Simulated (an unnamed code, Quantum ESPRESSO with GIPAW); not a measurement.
**SiS2: NMR parameters from first principles**

Wanted: NMR shieldings for each site of SiS2.

Calculated with Quantum ESPRESSO with GIPAW 8.0dev (patched build); DFT, PBEsol, plane-wave PAW (pslibrary 1.0.0 recipes), scalar-relativistic, GIPAW; a patched development version of the program.

## (1) The structure

The structure is tetragonal, space group I-42d (No. 122). Conventional cell: a = 5.420 Å, b = 5.420 Å, c = 8.718 Å, α = 90.00°, β = 90.00°, γ = 90.00°. Nearest to S lie 2 Si at 2.13 Å. Nearest to Si lie 4 S at 2.13 Å. Farther neighbours and most contacts between anions are not listed.

The cell is an entry of the Crystallography Open Database; it need not be the form that is stable at ambient conditions.

## (2) Self-consistent run

The shielding is a linear response of the occupied states, which this run provides. It is converged far beyond what an energy needs, since the response uses the wavefunctions themselves. No empty states are asked for: the response is solved without them. The mesh has a spacing of 0.28 Å⁻¹ at most. The PAW files were made with ld1.x from the pslibrary 1.0.0 recipes, with GIPAW reconstruction switched on.

Contents of scf.in:

```
&control
  calculation = 'scf'
  prefix = 'x'
  outdir = './tmp/'
  pseudo_dir = './'
/
&system
  ibrav = 0
  nat = 6
  ntyp = 2
  ecutwfc = 55
  ecutrho = 330
  nbnd = 16
/
&electrons
  conv_thr = 1.0d-10
  mixing_beta = 0.7
  electron_maxstep = 100
/
ATOMIC_SPECIES
  S 32.060 S.pbesol-n-kjpaw_psl.1.0.0-gipaw.UPF
  Si 28.085 Si.pbesol-n-kjpaw_psl.1.0.0-gipaw.UPF
CELL_PARAMETERS angstrom
  -2.71000000 2.71000000 4.35900000
  2.71000000 -2.71000000 4.35900000
  2.71000000 2.71000000 -4.35900000
ATOMIC_POSITIONS crystal
  S 0.10220000 0.62500000 0.97720000
  S 0.87500000 0.89780000 0.52280000
  S 0.64780000 0.12500000 0.02280000
  S 0.37500000 0.35220000 0.47720000
  Si 0.75000000 0.25000000 0.50000000
  Si 0.00000000 0.00000000 0.00000000
K_POINTS automatic
  6 6 6 0 0 0
```

Run with:

```
mpirun -np 2 pw.x -nk 2 -in scf.in > scf.out
```

The program printed:

```text
using ibrav=0 with symmetry is DISCOURAGED, use correct ibrav instead

     bravais-lattice index     =            0
     lattice parameter (alat)  =      10.9684  a.u.
     unit-cell volume          =     864.1359 (a.u.)^3
     number of atoms/cell      =            6
     number of atomic types    =            2
     number of electrons       =        32.00
     number of Kohn-Sham states=           16
     kinetic-energy cutoff     =      55.0000  Ry
     charge density cutoff     =     330.0000  Ry
     scf convergence threshold =      1.0E-10
     mixing beta               =       0.7000
     number of iterations used =            8  plain     mixing
     Exchange-correlation= SLA-PW-PSX-PSC
                           (   1   4  10   8   0   0   0)
[...]
S                 6.00    32.06000     S ( 1.00)
     Si                4.00    28.08500     Si( 1.00)

      8 Sym. Ops. (no inversion) found ( 4 have fractional translation)
[...]
number of k points=    30
[...]
Dense  grid:    87551 G-vectors     FFT dimensions: (  64,  64,  64)

     Smooth grid:    47547 G-vectors     FFT dimensions: (  60,  60,  54)

     Initial potential from superposition of free atoms

     starting charge      31.9988, renormalised to      32.0000
     Starting wfcs are   24 randomized atomic wfcs

     Self-consistent Calculation

     iteration #  1     ecut=    55.00 Ry     beta= 0.70
     Davidson diagonalization with overlap
     ethr =  1.00E-02,  avg # of iterations =  2.0

     Threshold (ethr) on eigenvalues was too large:
     Diagonalizing with lowered threshold

     Davidson diagonalization with overlap
     ethr =  6.65E-04,  avg # of iterations =  2.1

     total energy              =    -351.47566551 Ry
     estimated scf accuracy    <       0.19579581 Ry

     iteration #  2     ecut=    55.00 Ry     beta= 0.70
     Davidson diagonalization with overlap
     ethr =  6.12E-04,  avg # of iterations =  2.3

     total energy              =    -351.52237615 Ry
     estimated scf accuracy    <       0.04745661 Ry

     iteration #  3     ecut=    55.00 Ry     beta= 0.70
[...]
total energy              =    -351.53000556 Ry
     estimated scf accuracy    <       0.00133994 Ry

[...]
total energy              =    -351.53088926 Ry
[...]
iteration # 12     ecut=    55.00 Ry     beta= 0.70
     Davidson diagonalization with overlap
     ethr =  1.38E-11,  avg # of iterations =  2.0

     total energy              =    -351.53088926 Ry
     estimated scf accuracy    <          9.0E-10 Ry

     iteration # 13     ecut=    55.00 Ry     beta= 0.70
     Davidson diagonalization with overlap
     ethr =  2.81E-12,  avg # of iterations =  2.9

     End of self-consistent calculation
     [one-electron energies left out]

!    total energy              =    -351.53088926 Ry
     total all-electron energy =     -4346.850661 Ry
     estimated scf accuracy    <          2.0E-11 Ry

     The total energy is the sum of the following terms:
     one-electron contribution =       1.53282735 Ry
     hartree contribution      =      14.90183673 Ry
     xc contribution           =     -32.49240644 Ry
     ewald contribution        =     -86.82237210 Ry
     one-center paw contrib.   =    -248.65077481 Ry

     convergence has been achieved in  13 iterations
[...]
JOB DONE.
```

The job ended after 75 s (2 MPI ranks of Arm Neoverse V2, shared host; peak memory 0.48 GiB; 2.5 min of CPU time).

It converged in 13 cycles to an estimated accuracy of 2e-11 Ry, on 30 irreducible k-points.

## (3) Shieldings

A uniform field breaks periodicity, so gipaw.x applies it as a wave of small q and takes the limit. It solves for the first-order states, builds the induced current and gets the field at each nucleus by Biot–Savart; the PAW spheres add what the smooth waves miss near the nuclei. pawproj makes the reconstruction use the PAW data sets' own projectors.

Contents of nmr.in:

```
&inputgipaw
  job = 'nmr'
  prefix = 'x'
  tmp_dir = './tmp/'
  restart_mode = 'from_scratch'
  verbosity = 'low'
  q_gipaw = 0.01
  spline_ps = .true.
  conv_threshold = 1.0d-14
  use_nmr_macroscopic_shape = .false.
  pawproj(1) = .true.
  pawproj(2) = .true.
/
```

Run with:

```
mpirun -np 2 gipaw.x -in nmr.in > nmr.out
```

The program printed:

```text
[banner, memory and clock lines left out]
[a note of our patched build left out]

     Parallelizing q-star over 1 images

     IMPORTANT: XC functional enforced from input :
     Exchange-correlation= PBESOL
                           (   1   4  10   8   0   0   0)
     Any further DFT definition will be discarded
     Please, verify this is what you really want
[...]
alpha_pv=     28.7663 eV

     spline_ps is .false., expect some extrapolation errors

     q-space interpolation up to    66.00 Rydberg

     GIPAW job: nmr
     NMR macroscopic correction: no
[...]
Computing the magnetic susceptibility     isolve=0    ethr=  0.1000E-13
     Starting from scratch
     k-point #    1 of    30      pool #  1    cpu time:       1.6
[...]
End of magnetic susceptibility calculation

     f-sum rule (1st term):
           -34.2444          0.0000          0.0000
            -0.0000        -34.2444          0.0000
             0.0000          0.0000        -34.2303

     f-sum rule (2nd term):
            -0.4719         -0.0000         -0.0000
            -0.0000         -0.4719          0.0000
            -0.0000         -0.0000         -0.4861

     f-sum rule (should be   -34.7164):
           -34.7163          0.0000          0.0000
            -0.0000        -34.7163          0.0000
             0.0000          0.0000        -34.7165

[... susceptibilities left out ...]
     Contributions to the NMR chemical shifts: -------------------------------

     Macroscopic shape contribution in ppm:                    0.00
             0.0000          0.0000          0.0000
             0.0000          0.0000          0.0000
             0.0000          0.0000          0.0000

     Core contribution in ppm:

     Atom  1  S   pos: (  0.700351  0.212160 -0.187751)  core sigma:         978.84
     Atom  2  S   pos: (  0.254741  0.233450  0.938755)  core sigma:         978.84
     Atom  3  S   pos: ( -0.233450  0.254741  0.563253)  core sigma:         978.84
     Atom  4  S   pos: (  0.212160  0.233450  0.187751)  core sigma:         978.84
     Atom  5  Si  pos: (  0.000000  0.466901  0.375502)  core sigma:         836.91
     Atom  6  Si  pos: (  0.000000  0.000000  0.000000)  core sigma:         836.91

     Bare contribution in ppm:

     Atom  1  S   pos: (  0.700351  0.212160 -0.187751)  bare sigma:          16.64
[...]
Atom  2  S   pos: (  0.254741  0.233450  0.938755)  bare sigma:          16.64
[...]
Atom  3  S   pos: ( -0.233450  0.254741  0.563253)  bare sigma:          16.64
[...]
Atom  4  S   pos: (  0.212160  0.233450  0.187751)  bare sigma:          16.64
[...]
Atom  5  Si  pos: (  0.000000  0.466901  0.375502)  bare sigma:         -29.75
[...]
Atom  6  Si  pos: (  0.000000  0.000000  0.000000)  bare sigma:         -29.75
[...]
Diamagnetic contribution in ppm:

     Atom  1  S   pos: (  0.700351  0.212160 -0.187751)  dia sigma:          -5.52
[...]
Atom  2  S   pos: (  0.254741  0.233450  0.938755)  dia sigma:          -5.52
[...]
Atom  3  S   pos: ( -0.233450  0.254741  0.563253)  dia sigma:          -5.52
[...]
Atom  4  S   pos: (  0.212160  0.233450  0.187751)  dia sigma:          -5.52
[...]
Atom  5  Si  pos: (  0.000000  0.466901  0.375502)  dia sigma:           1.63
[...]
Atom  6  Si  pos: (  0.000000  0.000000  0.000000)  dia sigma:           1.63
[...]
Paramagnetic contribution in ppm:

     Atom  1  S   pos: (  0.700351  0.212160 -0.187751)  para sigma:        -691.67
[...]
Atom  2  S   pos: (  0.254741  0.233450  0.938755)  para sigma:        -691.67
[...]
Atom  3  S   pos: ( -0.233450  0.254741  0.563253)  para sigma:        -691.67
[...]
Atom  4  S   pos: (  0.212160  0.233450  0.187751)  para sigma:        -691.67
[...]
Atom  5  Si  pos: (  0.000000  0.466901  0.375502)  para sigma:        -520.18
[...]
Atom  6  Si  pos: (  0.000000  0.000000  0.000000)  para sigma:        -520.18
[...]
Paramagnetic US occ-occ contribution in ppm:

     Atom  1  S   pos: (  0.700351  0.212160 -0.187751)  para_oo sigma:          -2.29
[...]
Atom  2  S   pos: (  0.254741  0.233450  0.938755)  para_oo sigma:          -2.29
[...]
Atom  3  S   pos: ( -0.233450  0.254741  0.563253)  para_oo sigma:          -2.29
[...]
Atom  4  S   pos: (  0.212160  0.233450  0.187751)  para_oo sigma:          -2.29
[...]
Atom  5  Si  pos: (  0.000000  0.466901  0.375502)  para_oo sigma:          -2.36
[...]
Atom  6  Si  pos: (  0.000000  0.000000  0.000000)  para_oo sigma:          -2.36
[...]
Paramagnetic US L_R Q_R contribution in ppm:

     Atom  1  S   pos: (  0.700351  0.212160 -0.187751)  para_lq sigma:         124.90
[...]
Atom  2  S   pos: (  0.254741  0.233450  0.938755)  para_lq sigma:         124.90
[...]
Atom  3  S   pos: ( -0.233450  0.254741  0.563253)  para_lq sigma:         124.90
[...]
Atom  4  S   pos: (  0.212160  0.233450  0.187751)  para_lq sigma:         124.90
[...]
Atom  5  Si  pos: (  0.000000  0.466901  0.375502)  para_lq sigma:          25.73
[...]
Atom  6  Si  pos: (  0.000000  0.000000  0.000000)  para_lq sigma:          25.73
[...]
Total NMR chemical shifts in ppm: ---------------------------------------
     (adopting the Simpson convention for anisotropy and asymmetry)-----------

     Atom  1  S   pos: (  0.700351  0.212160 -0.187751)  Total sigma:         420.90
           458.2675          0.0000         61.4110
             0.0000        354.7596          0.0000
            -0.6526          0.0000        449.6708

     S       1    anisotropy:    -99.21    eta:    0.9278
[...]
Atom  2  S   pos: (  0.254741  0.233450  0.938755)  Total sigma:         420.90
[... its tensor is left out ...]
     Atom  3  S   pos: ( -0.233450  0.254741  0.563253)  Total sigma:         420.90
[... its tensor is left out ...]
     Atom  4  S   pos: (  0.212160  0.233450  0.187751)  Total sigma:         420.90
[... its tensor is left out ...]
     Atom  5  Si  pos: (  0.000000  0.466901  0.375502)  Total sigma:         311.97
           291.6831         35.0947         -0.0000
           -35.0947        291.6831         -0.0000
            -0.0000         -0.0000        352.5545

     Si      5    anisotropy:     60.87    eta:    0.0000
[...]
Atom  6  Si  pos: (  0.000000  0.000000  0.000000)  Total sigma:         311.97
[... its tensor is left out ...]
```

Run time: 17 min. Hardware: 2 MPI ranks; peak memory 0.36 GiB.

The f-sum rule is met to 1.0e-4 of 34.7 (2.9e-4 %). Converged shieldings require that this miss be small, but a small miss does not prove them.

From the symmetric part of each tensor, with principal values σ11 ≤ σ22 ≤ σ33: σ_iso is their mean, the span is σ33 − σ11 and the skew 3(σ_iso − σ22)/span. (gipaw.x prints an anisotropy in another convention.)

| site | atom no. | atoms in cell | σ_iso (ppm) | span (ppm) | skew |
| --- | --- | --- | --- | --- | --- |
| S | 1 | 4 | 420.9 | 129.9 | -0.06 |
| Si | 5 | 2 | 312.0 | 60.9 | 1.00 |

The macroscopic shape term is switched off. For a spherical sample the valence susceptibility of this run would add about 9 ppm to every site, a rough estimate, since the susceptibility converges slowly and lacks part of the PAW terms. Differences within the crystal don't depend on it, but shieldings of different compounds can't be compared to better than a few ppm without it.

An axis of order three or more runs through Si, so two principal values coincide and the skew is ±1. In this run the largest span is that of S (site symmetry 2), with principal values 354.8, 423.3 and 484.7 ppm.

How the isotropic values are made up (ppm). The core part is that of the free atom's core; bare is the current of the smooth valence states; the last two are what the PAW spheres add to the diamagnetic and the paramagnetic current:

| site | core | bare | reconstruction, dia | reconstruction, para |
| --- | --- | --- | --- | --- |
| S | 978.8 | 16.6 | -5.5 | -569.1 |
| Si | 836.9 | -29.7 | 1.6 | -496.8 |

33S also has a quadrupolar coupling here. It is not given: on PAW files the efg job of this gipaw.x leaves out the augmentation charge of neighbouring atoms and can miss by tens of per cent.

## (4) From shieldings to shifts

Covalently bonded atoms count as neighbours within 1.18 times the sum of their radii. Otherwise a cation's neighbours lie within 1.2 times its shortest bond (1.3 for large cations, each anion's radius taken off where they differ), and an anion's are the cations that count it.

| site | atom no. | atoms in cell | surroundings | bonds (Å) | σ_iso (ppm) |
| --- | --- | --- | --- | --- | --- |
| S | 1 | 4 | bound to Si2 | 2.131 | 420.9 |
| Si | 5 | 2 | SiS4 | 2.131 | 312.0 |

Simulated spectrum: 29Si MAS at 10 kHz, 23.5 T (198.9 MHz), lines broadened by 0.8 ppm; the axis counts ppm from the isotropic position of Si, as −Δσ; rigid lattice, with dipolar and J couplings left out. Lines over 1.5 % of the strongest (ppm: area): 50.3: 0.05, 0.0: 1.00, -50.3: 0.04. Spinning sidebands lie 50.3 ppm apart.

## (5) Cost against result

Each row names what was changed: another mesh tests the sampling of the zone.

Changes of σ_iso (ppm) against the run above (PBEsol, cutoffs 55 and 330 Ry, mesh 6×6×6, 37 min). Times are CPU times of pw.x and gipaw.x together, on 2 MPI ranks of Arm Neoverse V2, shared host; on a shared host they are rough.

| run | CPU time | f-sum miss | S | Si |
| --- | --- | --- | --- | --- |
| mesh 4×4×4 (coarse on purpose) | 17 min | 0.013 | -6.4 | -1.2 |

## (6) Summary of results

| Quantity | Value |
| --- | --- |
| 29Si shielding without shape term | 312.0 ppm |
| 33S shielding without shape term | 420.9 ppm |

**Reading.** 29Si has one site (SiS4), with isotropic shielding 312.0 ppm (shape term left out). A shift needs a reference, δ = σ_ref − σ, fixed on measured compounds; for 29Si of this kind at this level too few were at hand, or they scattered too widely about a line, so none is given. A finer mesh and a higher cutoff were not carried through on these files. The cheaper run with mesh 4×4×4 takes about 45 % of the time and is off by 1.2 ppm on Si, and by 6.4 ppm at most. This build of gipaw.x prints that it is not audited and that its numbers are no references by themselves. It also reports spline_ps as false although the input sets it; why was not traced. 1 further run of this session failed or came with warnings and is not shown (1 stopped by an error).

[Banner, clock, file and message-heading lines were taken out of the pw.x and gipaw.x logs.]

[Logs are printed without paths, hosts, clocks, repeated set-up lines and the standing remarks that a program may print on its own settings, such as how far it seeks lower states.]

[Hosts, paths, dates, database ids (printed as entryN), source tags and the programs' standing remarks are cut or masked in the printed files.]

[Where no reference line passes its bar on scatter, no shift is given, so a measured shift of this compound may stand uncompared.]
